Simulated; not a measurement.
# Quasiparticle gap of CdGa2Se4 (I-4)

Aim: the quasiparticle gap of CdGa2Se4 (I-4), starting from LDA.

Calculated with an electronic-structure code; LDA, then G0W0 on it, plane waves, PAW.

### 1. The structure

The structure is tetragonal, space group I-4 (No. 82). The conventional cell has a = 5.743 Å, b = 5.743 Å, c = 10.730 Å, α = 90.00°, β = 90.00°, γ = 90.00°. Nearest to Cd lie 4 Se at 2.62 Å. Ga has 4 Se at 2.41 Å nearest. Nearest to Se lie 2 Ga at 2.41 Å and 1 Cd at 2.62 Å. Farther neighbours and most contacts between anions are not listed.

Geometry: measured cell, ions relaxed with LDA. The runs that relaxed it are not among those shown.

The logs state that the PAW files were generated under PBE.

### 2. The LDA band structure

Levels along a band path and on the mesh show where this functional puts the band edges.

This step: DFT, LDA, plane waves, PAW; PAW set soft_1.

input.yaml

```yaml
crystal:
  lattice:
    - [-2.8715, 2.8715, 5.365]
    - [2.8715, -2.8715, 5.365]
    - [2.8715, 2.8715, -5.365]
  atoms:
    - { symbol: Cd, position: [0.0, 0.0, 0.0] }
    - { symbol: Ga, position: [0.75, 0.25, 0.5] }
    - { symbol: Ga, position: [0.5, 0.5, 0.0] }
    - { symbol: Se, position: [0.3968223944, 0.4127217193, 0.5321185268] }
    - { symbol: Se, position: [0.5872782807, 0.1193968075, -0.0158993249] }
    - { symbol: Se, position: [0.8806031925, 0.8647038676, 0.4678814732] }
    - { symbol: Se, position: [0.1352961324, 0.6031776056, 1.0158993249] }
kpoints:
  mp_grid: { grid: [6, 6, 6] }
  band_path:
    path:
      - [[0.0, 0.0, 0.0], [0.0, 0.0, 0.5], [0.25, 0.25, 0.25], [0.0, 0.5, 0.0], [0.0, 0.0, 0.0], [0.5, 0.5, -0.5], [0.32161734, 0.67838266, -0.32161734]]
      - [[-0.32161734, 0.32161734, 0.32161734], [0.0, 0.0, 0.0]]
      - [[0.0, 0.0, 0.5], [-0.14323468, 0.14323468, 0.5]]
      - [[0.5, 0.5, -0.14323468], [0.5, 0.5, -0.5]]
    npoints: 10
hamiltonian:
  xc: lda
  pseudopotentials: { kind: paw, paw: { folder: soft_1 }, xc_functional: pbe }
scf:
  occupations: { method: fermi_dirac, width: 0.02 }
  n_extra_bands: 6
output:
  eigenvalues: true
```

Launch:

```console
dft run input.yaml --threads 24 --pin off --max-ram 82944MiB --backend cuda --events-out ev --progress --plain --runs-dir out --devices 1 --max-vram 78GiB
```

Numbers of over 12 decimals in the logs are rounded to 6 here.

The program printed:

```text
scf.n_extra_bands = 6 over 55 filled bands (N_el = 110.0): the run solves 61 bands
GPUs: using 1 of 1 available (devices: 1).
Engine: dft, aarch64-unknown-linux-gnu
Pseudopotentials: kind: paw
Pseudopotential: Cd, paw, valence charge 20, recommended cutoff 420 eV (normal), soft_1/Cd.paw
Pseudopotential: Ga, paw, valence charge 13, recommended cutoff 420 eV (normal), soft_1/Ga.paw
Pseudopotential: Se, paw, valence charge 16, recommended cutoff 420 eV (normal), soft_1/Se.paw
Functional definition: SPW92
  exchange = slater_x
  correlation = pw_c
concurrent solve slots: 18 of 24 are kept, ahead of what memory takes: no pass of the eigensolver takes more rounds on 18
device memory: the entry about to start is reckoned to put 14.6 GiB on a device that reports 162.8 GiB free (of which the cap on the GPU budget leaves the run 78.0 GiB)
GPU FFT provider: cuFFT
GPU libraries: cuBLAS 13.8.1, cuFFT 12.4.0, cuSOLVER 12.3.2
GPU matrix products: emulated (plane waves: as basis.precision tells), large ones in fixed point in workspaces of 1.00 GiB
Crystal: 7 atoms, lattice volume = 176.949 Å³
Basis set: ecut = 420 eV, 3457 PW (Γ)
Bands: 61, of which v1, the nominal top of the filled ones, is band 55 counted from 1 (54 counted from 0)
Symmetry: 4 space group operations
Space group: I-4 (ITA 82), of the structure as read, at distance tolerance 5.6e-5 Å
k-points: 36 of 216 (time reversal used)
Non-local potential: Cd, projectors of the file, l = 0: 3, l = 1: 2, l = 2: 2, l = 3: 1
Non-local potential: Ga, projectors of the file, l = 0: 2, l = 1: 2, l = 2: 3, l = 3: 1
Non-local potential: Se, projectors of the file, l = 0: 2, l = 1: 2, l = 2: 3, l = 3: 1
PAW form: soft (Blöchl's): semilocal exchange-correlation on the pseudo side does not see the compensation charge
PAW frozen core: Cd, regenerated for the run's functional, and the local potential with it (the file was generated under x = pbe(κ = 0.804, μ = 0.219515), c = pbe(β = 0.066725))
PAW frozen core: Ga, regenerated for the run's functional, and the local potential with it (the file was generated under x = pbe(κ = 0.804, μ = 0.219515), c = pbe(β = 0.066725))
PAW frozen core: Se, regenerated for the run's functional, and the local potential with it (the file was generated under x = pbe(κ = 0.804, μ = 0.219515), c = pbe(β = 0.066725))
PAW one-centre angular grid: Cd, 590 points (default); XC on 64 Gauss nodes
PAW one-centre angular grid: Ga, 590 points (default); XC on 64 Gauss nodes
PAW one-centre angular grid: Se, 590 points (default); XC on 64 Gauss nodes
Initial density: superposition of atomic densities (chi_scale 0.1, normalization cell, long waves kept (reshape's long-wave potential 0.03 eV rms))
Initial wavefunctions: pseudopotential atomic-orbital guess
GPU buffer pool allocated for 91125 grid points (all kernels)
GPU transforms: local potential and band sums: pruned to the plane-wave sphere, on 45×45×45
Functional: x = slater, c = lda
SCF iter   1: F=—  HF=-37070.927815 eV  |F-HF|=—  |Δ(HF+E_count)|=         —  Δρ=5.37e-2  dr2=5.24e0  ethr=3.10e-3  ⟨swp⟩=6.0  Hψ=7901  notcnv=0
preconditioner: auto → Resta (q_TF=auto, 2.520 Å⁻¹)  ε∞=3.7  [insulator: Δε(μ)=1.062 eV  Ē_g=13.276 eV  σ=0.020 eV  W_gap=1.00  n_scr=60 (ndim 8)  ℏωp=22.0 eV  f_vac=0.048  D(μ)=0.00/eV (n_scr^D=0)  ε∞_Penn≈3.7]
SCF iter   2: F=—  HF=-37069.307619 eV  |F-HF|=—  |Δ(HF+E_count)|=    1.62e0  Δρ=2.14e-2  dr2=6.73e-1  ethr=3.10e-3  ⟨swp⟩=3.0  Hψ=4908  notcnv=0  defer=56
SCF iter   3: F=—  HF=-37069.017698 eV  |F-HF|=—  |Δ(HF+E_count)|=   2.90e-1  Δρ=8.51e-3  dr2=1.05e-1  ethr=6.12e-4  ⟨swp⟩=2.9  Hψ=3487  notcnv=0  defer=56
SCF iter   4: F=—  HF=-37068.983254 eV  |F-HF|=—  |Δ(HF+E_count)|=   3.44e-2  Δρ=2.22e-3  dr2=8.84e-3  ethr=9.55e-5  ⟨swp⟩=3.0  Hψ=3936  notcnv=0  defer=56
SCF iter   5: F=—  HF=-37068.981645 eV  |F-HF|=—  |Δ(HF+E_count)|=   1.61e-3  Δρ=8.89e-4  dr2=1.85e-3  ethr=8.04e-6  ⟨swp⟩=2.0  Hψ=3561  notcnv=0  defer=57
SCF iter   6: F=—  HF=-37068.982080 eV  |F-HF|=—  |Δ(HF+E_count)|=   4.35e-4  Δρ=2.60e-4  dr2=1.71e-4  ethr=1.69e-6  ⟨swp⟩=2.0  Hψ=3279  notcnv=0  defer=57
SCF iter   7: F=—  HF=-37068.981534 eV  |F-HF|=—  |Δ(HF+E_count)|=   5.46e-4  Δρ=6.35e-5  dr2=8.87e-6  ethr=1.55e-7  ⟨swp⟩=2.6  Hψ=4169  notcnv=0  defer=57
SCF iter   8: F=—  HF=-37068.982175 eV  |F-HF|=—  |Δ(HF+E_count)|=   6.41e-4  Δρ=2.45e-5  dr2=9.87e-7  ethr=8.07e-9  ⟨swp⟩=2.0  Hψ=3979  notcnv=0  defer=57
SCF iter   9: F=-37068.982175 eV  HF=-37068.982175 eV  |F-HF|=1.31e-9  |Δ(HF+E_count)|=   8.12e-7  Δρ=6.39e-6  dr2=7.56e-8  ethr=9.09e-11  ⟨swp⟩=8.1  Hψ=9283  notcnv=0
SCF 1 converged in 9 iterations: F = -37068.982175 eV  dr2 = 7.56e-8
  greatest PAW one-centre occupation: 1.001 electrons in one spin orbital (limit 2), on the Cd atom at site 0 (counted from 0), in its partial waves of l = 0
device memory: the entry about to start is reckoned to put 11.1 GiB on a device that reports 162.5 GiB free (of which the cap on the GPU budget leaves the run 78.0 GiB)
NSCF: frozen V_eff on 94 k-points, pencils in batches of 32, up to order 272
SCF converged after 9 iterations
Free energy (F): -37068.982175 eV
Harris-Foulkes:  -37068.982175 eV  (|F-HF|=1.31e-9)
Internal energy: -37068.982175 eV  (E = F + TS)
E sigma→0 (E₀):  -37068.982175 eV
Fermi energy:    7.095928 eV
--- Per-component energies (eV) ---
  E_band       = -2271.707395
  E_kinetic    = 1109.645165
  E_local      = -18086.617976  (includes V_loc(G=0)·N_el)
  E_nonlocal   = -1455.712840
  E_hartree    = 9495.448917
  E_xc         = -620.050759
  E_vxc        = -670.239537  (∫ρ·V_xc dr)
  E_paw        = -15979.521405  (= ΣΔE_a)
  E_vpaw       = -2159.659076  (= ΣTr[D̂ρ^β])
  E_aug_tail   = -0.001662  (compensation charges beyond the density's cutoff)
  E_ewald      = -11545.264587
  E_core_change = 13.092972  (= ΣΔE_core)
  E_smearing   = -0.000000  (= −TS)
  E_closure    = -0.000000  (closes the sum)
  Σ components = -37068.982175   (vs F -37068.982175, Δ=0.00e0)
--- Band table (eV; the first three rows and the last of 36) ---
  k-point 0: bands = [... 51 lower, 4.6532, 6.3060, 6.4449, 6.4449, 7.7319, 9.3191, 9.3864, 11.3156, ... 2 higher]
  k-point 1: bands = [... 51 lower, 4.9554, 5.3768, 6.0580, 6.3691, 8.7676, 9.3999, 10.2673, 10.6482, ... 2 higher]
  k-point 2: bands = [... 51 lower, 5.2007, 5.3629, 5.8658, 6.1768, 9.2234, 9.4224, 9.8396, 10.9911, ... 2 higher]
  k-point 35: bands = [... 51 lower, 5.1136, 5.1136, 5.5931, 5.5931, 8.9137, 9.0673, 9.3495, 9.3495, ... 2 higher]
```

Run time: 1.8 s. Hardware: 1 × NVIDIA GB200 (shared by 2 runs) with 24 threads of Arm Neoverse V2, shared host; peak memory 0.98 GiB.

The column dr2 measures how far the density is from self-consistency, as an energy; F and HF (Harris–Foulkes) agree once it is small.

Numbers from this step:

| Property | Result |
| --- | --- |
| filled bands | 55 |
| gap | 1.287 eV |
| valence top at | Γ |
| conduction bottom at | Γ |
| least direct gap | 1.287 eV |

Over mesh and path the gap is 1.287 eV, direct, at k = Γ.

The electronic bands at the labelled points (eV, zero at the top of the highest nominally filled band):

| point | band 52 | band 53 | band 54 | band 55 | band 56 | band 57 | band 58 | band 59 |
| --- | --- | --- | --- | --- | --- | --- | --- | --- |
| Γ | -1.79 | -0.14 | 0.00 | 0.00 | 1.29 | 2.87 | 2.94 | 4.87 |
| halfway | -1.36 | -1.06 | -0.65 | -0.17 | 2.78 | 3.00 | 3.74 | 4.45 |
| X | -0.90 | -0.71 | -0.45 | -0.36 | 2.01 | 2.36 | 3.68 | 4.60 |
| halfway | -0.91 | -0.69 | -0.63 | -0.48 | 2.27 | 2.48 | 3.43 | 4.61 |
| P | -0.88 | -0.86 | -0.66 | -0.60 | 2.61 | 2.79 | 2.92 | 4.60 |
| halfway | -1.24 | -0.99 | -0.70 | -0.47 | 2.74 | 3.10 | 3.53 | 4.75 |
| N | -1.46 | -1.06 | -0.96 | -0.37 | 3.23 | 3.50 | 4.03 | 4.50 |
| halfway | -1.48 | -1.24 | -0.42 | -0.17 | 2.56 | 3.34 | 3.63 | 3.89 |
| Γ | -1.79 | -0.14 | 0.00 | 0.00 | 1.29 | 2.87 | 2.94 | 4.87 |
| halfway | -1.57 | -1.06 | -0.42 | -0.42 | 2.34 | 2.82 | 3.48 | 3.57 |
| M | -1.33 | -1.33 | -0.85 | -0.85 | 2.47 | 2.62 | 2.90 | 2.90 |
| halfway | -1.47 | -1.08 | -0.94 | -0.66 | 2.60 | 2.85 | 3.10 | 3.38 |
| S | -1.48 | -1.37 | -0.59 | -0.40 | 2.87 | 3.36 | 3.48 | 3.97 |
| jump to S0 | -1.48 | -1.37 | -0.59 | -0.40 | 2.87 | 3.36 | 3.48 | 3.97 |
| halfway | -1.43 | -1.15 | -0.60 | -0.29 | 2.86 | 3.63 | 3.76 | 4.04 |
| Γ | -1.79 | -0.14 | 0.00 | 0.00 | 1.29 | 2.87 | 2.94 | 4.87 |
| jump to X | -0.90 | -0.71 | -0.45 | -0.36 | 2.01 | 2.36 | 3.68 | 4.60 |
| halfway | -0.92 | -0.72 | -0.54 | -0.37 | 2.10 | 2.45 | 3.80 | 4.70 |
| R | -0.98 | -0.77 | -0.69 | -0.45 | 2.36 | 2.68 | 3.90 | 4.71 |
| jump to G | -0.98 | -0.77 | -0.69 | -0.45 | 2.36 | 2.68 | 3.90 | 4.71 |
| halfway | -1.23 | -1.00 | -0.85 | -0.77 | 2.77 | 2.96 | 3.38 | 3.52 |
| M | -1.33 | -1.33 | -0.85 | -0.85 | 2.47 | 2.62 | 2.90 | 2.90 |

### 3. One-shot GW

G0W0 replaces the xc potential by a self-energy built once from the orbitals of the start. Levels are corrected in the window of bands that the input names, at points of the mesh.

This step: G0W0 on LDA, plane waves, PAW; PAW set soft_1.

input.yaml, the sections that differ from step 2:

```yaml
kpoints:
  mp_grid: { grid: [4, 4, 4] }
scf:
  occupations: { method: fixed }
gw:
  n_empty_bands: 970
  ecut_chi: 180.0
  qp_bands: [v2, c2]
  qp_kpoints: band_edges
  screening: { model: contour_deformation }
# crystal, hamiltonian: as in step 2
# output: removed
```

The program printed:

```text
GPUs: using 1 of 1 available (devices: 1).
[...]
Crystal: 7 atoms, lattice volume = 176.949 Å³
Basis set: ecut = 420 eV, 3457 PW (Γ)
Bands: 66, of which v1, the nominal top of the filled ones, is band 55 counted from 1 (54 counted from 0)
Symmetry: 4 space group operations
[...]
k-points: 14 of 64 (time reversal used)
[...]
SCF iter   1: F=—  HF=-37070.924277 eV  |F-HF|=—  |Δ(HF+E_count)|=         —  Δρ=5.37e-2  dr2=5.23e0  ethr=3.10e-3  ⟨swp⟩=4.9  Hψ=2721  notcnv=0  defer=121
[...]
SCF iter   9: F=-37068.978878 eV  HF=-37068.978878 eV  |F-HF|=2.37e-8  |Δ(HF+E_count)|=   3.99e-7  Δρ=5.68e-6  dr2=5.96e-8  ethr=9.09e-11  ⟨swp⟩=10.9  Hψ=4193  notcnv=0
SCF 1 converged in 9 iterations: F = -37068.978878 eV  dr2 = 5.96e-8
[...]
NSCF: frozen V_eff on 14 k-points
[...]
SCF converged after 9 iterations
[...]
gw.qp_kpoints: band_edges: 12 of 14 stored k-points solved, in 1 pass; an edge of the gap read off the rows below is read off those points alone
    valence top: of the k-points left out ik 8 came nearest to being solved in a further pass, in band 55 (counted from 1, as in the quasiparticle table): it holds the edge there only if its correction is more favourable than any solved in that band by at least 0.599 eV; those differ by 0.053 eV
    conduction bottom: of the k-points left out ik 8 came nearest to being solved in a further pass, in band 56 (counted from 1, as in the quasiparticle table): it holds the edge there only if its correction is more favourable than any solved in that band by at least 1.277 eV; those differ by 0.113 eV
    ik  band        ε_KS         Σx   Σc(E_QP)       V_xc       Z   E_QP_lin       E_QP  E_QP is
     0    54      6.4454   -18.6499     1.4421   -16.6224  0.7569     5.8522     5.8600  root
     0    55      6.4454   -18.6499     1.4421   -16.6224  0.7569     5.8522     5.8600  root
     0    56      7.7320   -10.3393    -3.5888   -14.4087  0.7854     8.2164     8.2125  root
     0    57      9.3194    -8.9819    -3.9850   -13.4376  0.7778     9.7947     9.7901  root
     1    54      5.7909   -17.2540     1.7650   -14.8693  0.7453     5.1603     5.1711  root
     1    55      6.2771   -18.3631     1.5591   -16.2001  0.7535     5.6643     5.6732  root
     1    56      9.2225   -11.0927    -3.9454   -15.5410  0.7690     9.7307     9.7253  root
     1    57      9.4475    -8.3706    -3.9925   -12.7982  0.7816     9.8865     9.8826  root
     2    54      5.9996   -17.9045     1.6563   -15.6407  0.7506     5.3827     5.3922  root
     2    55      6.0807   -17.9226     1.6918   -15.6168  0.7485     5.4568     5.4667  root
     2    56      8.4506    -9.8605    -3.8572   -14.2242  0.7836     8.9618     8.9570  root
     2    57      8.8015    -9.8527    -3.8303   -14.1780  0.7782     9.3013     9.2965  root
     3    54      6.0241   -18.0811     1.5716   -15.9148  0.7530     5.4207     5.4295  root
     3    55      6.2782   -18.0503     1.5376   -15.9148  0.7534     5.6716     5.6803  root
     3    56      9.0072   -11.2397    -3.7887   -15.4955  0.7725     9.4785     9.4742  root
     3    57      9.7900    -9.4997    -4.1500   -14.1440  0.7712    10.2898    10.2841  root
     4    54      5.7209   -17.8175     1.8101   -15.3859  0.7464     5.0886     5.0993  root
     4    55      6.0480   -17.7221     1.6961   -15.4064  0.7484     5.4183     5.4285  root
     4    56      9.1972   -10.5787    -3.9543   -15.0395  0.7725     9.7091     9.7037  root
     4    57      9.4828   -10.3185    -4.1087   -14.9565  0.7710    10.0184    10.0121  root
     5    54      5.8439   -17.8467     1.7447   -15.4850  0.7478     5.2167     5.2269  root
     5    55      6.0556   -17.8462     1.6847   -15.5469  0.7493     5.4313     5.4412  root
     5    56      9.1870   -10.5476    -3.9541   -15.0095  0.7728     9.7002     9.6948  root
     5    57      9.4379   -10.2499    -4.0563   -14.8158  0.7715     9.9532     9.9475  root
     6    54      5.4828   -17.8785     1.7121   -15.5656  0.7501     4.8725     4.8822  root
     6    55      6.0728   -17.5595     1.7006   -15.2375  0.7480     5.4411     5.4514  root
     6    56      9.6703   -11.0901    -4.2058   -15.8476  0.7624    10.2293    10.2219  root
     6    57      9.9498   -10.0826    -4.2821   -14.8972  0.7654    10.4894    10.4822  root
     7    54      6.0475   -18.1546     1.6580   -15.8843  0.7509     5.4256     5.4352  root
     7    55      6.1934   -18.0933     1.5934   -15.8961  0.7525     5.5806     5.5897  root
     7    56      8.8897   -10.1028    -3.9133   -14.5257  0.7773     9.4045     9.3993  root
     7    57      9.4212    -9.1796    -4.0006   -13.6418  0.7773     9.8873     9.8828  root
     9    54      6.0294   -18.0283     1.5811   -15.8476  0.7527     5.4209     5.4299  root
     9    55      6.0294   -18.0283     1.5811   -15.8476  0.7527     5.4209     5.4299  root
     9    56      8.7862   -10.2931    -3.7209   -14.4527  0.7799     9.2286     9.2250  root
     9    57      9.2670    -9.0781    -3.9677   -13.5210  0.7777     9.7469     9.7422  root
    10    54      5.4937   -17.1989     1.8766   -14.6938  0.7405     4.8532     4.8652  root
    10    55      6.1487   -18.1484     1.6047   -15.9420  0.7522     5.5381     5.5471  root
    10    56      9.2771    -9.9474    -3.9808   -14.4218  0.7738     9.7758     9.7706  root
    10    57      9.4137    -9.3777    -4.0061   -13.8563  0.7759     9.8909     9.8861  root
    11    54      5.7643   -17.9543     1.7202   -15.6256  0.7495     5.1462     5.1560  root
    11    55      6.1407   -17.8604     1.7034   -15.5336  0.7489     5.5072     5.5174  root
    11    56      9.4852   -10.3910    -4.1128   -15.0364  0.7688    10.0242    10.0177  root
    11    57      9.9830   -10.1691    -4.3647   -15.1025  0.7649    10.5600    10.5517  root
    13    54      5.5936   -17.4297     1.9208   -14.8700  0.7423     4.9426     4.9547  root
    13    55      5.5936   -17.4297     1.9208   -14.8700  0.7423     4.9426     4.9547  root
    13    56      8.9140    -9.1314    -3.8698   -13.4625  0.7813     9.3794     9.3752  root
    13    57      9.0677    -9.6145    -3.9279   -14.0394  0.7767     9.5698     9.5647  root
```

The job ended after 1.9 min (1 × NVIDIA GB200 (shared by 2 runs) with 24 threads; peak memory 4.6 GiB).

Numbers from this step:

* bands summed: 1025
* RPA ε∞ on this mesh (eigenvalues): 7.954, 8.291, 8.291
* plane waves in the screening matrix: 975
* q-points in the mesh: 64
* G0W0 gap over the corrected points: 2.353 eV
* k of the valence top: 0, 0, 0
* k of the conduction bottom: 0, 0, 0
* starting gap on the mesh: 1.287 eV
* Z at the valence top: 0.7569
* Z at the conduction bottom: 0.7854
* least direct G0W0 gap over the corrected points: 2.353 eV

Over 12 of 14 irreducible mesh points the G0W0 gap is 2.353 eV, direct, at k = Γ. The LDA gap of this run on the mesh is 1.287 eV. The two states that bound the G0W0 gap lie that far apart at the start, so the correction of the gap is 2.353 − 1.287 = +1.066 eV. The start of this run differs from the step before in mesh (6×6×6 and 4×4×4).

Labels follow the order of the start: v1 is the top filled band, c1 the lowest empty one; levels that stay degenerate share a row, the window can cut a multiplet, doubted levels are not marked in this list, bands outside the window were not corrected, and the list may be a part of the corrected levels. The levels before and after the correction (eV, zero at the valence-band top of each column):

|  | conduction bottom | valence top |
| --- | --- | --- |
| Kohn-Sham | 1.29 | 0.00 |
| G0W0 | 2.35 | 0.00 |

|  | level | occupation | energy (eV) |
| --- | --- | --- | --- |
| Kohn-Sham | Γ v2-v1 | 2 | 0.000 |
| Kohn-Sham | Γ c1 | 0 | 1.287 |
| Kohn-Sham | Γ c2 | 0 | 2.874 |
| G0W0 | Γ v2-v1 | 2 | 0.000 |
| G0W0 | Γ c1 | 0 | 2.353 |
| G0W0 | Γ c2 | 0 | 3.930 |

The parts of the quasiparticle energy for the two states that bound the G0W0 gap, in eV on the run's own scale (QP = start + Σx + Σc − Vxc, with Σc at the quasiparticle energy):

| edge | k | band | start | Σx | Σc | Vxc | Z | QP |
| --- | --- | --- | --- | --- | --- | --- | --- | --- |
| valence top | Γ | 54 | 6.445 | −18.650 | 1.442 | −16.622 | 0.757 | 5.860 |
| conduction bottom | Γ | 56 | 7.732 | −10.339 | −3.589 | −14.409 | 0.785 | 8.213 |

(Continued in part 2 of 2.)

[Paths, hosts, dates, memory and timing lines, banners, echoed tables and standing remarks are left out of the program output.]

[Logs are printed without paths, hosts, clocks, repeated set-up lines and the standing remarks that a program may print on its own settings, such as how far it seeks lower states.]

[Runs of the session that timed out or met a known fault of the program may be left out.]

[Cells called generated may have been cut or substituted from an entry of the Crystallography Open Database or the Materials Project.]

[Hosts, paths, dates, database ids (printed as entryN), source tags and the programs' standing remarks are cut or masked in the printed files.]

[Where an RPA ε∞ is given, it is that of the G0W0 mesh and is not shown converged in it. Names of k-points follow the symmetry that the program found, which can be lower than the space group named. Band edges on a path are those of the sampled points; other points can move an edge, and change direct to indirect where valleys lie close.]

[Hybrid gaps are those of their k-mesh and are not shown converged in it.]
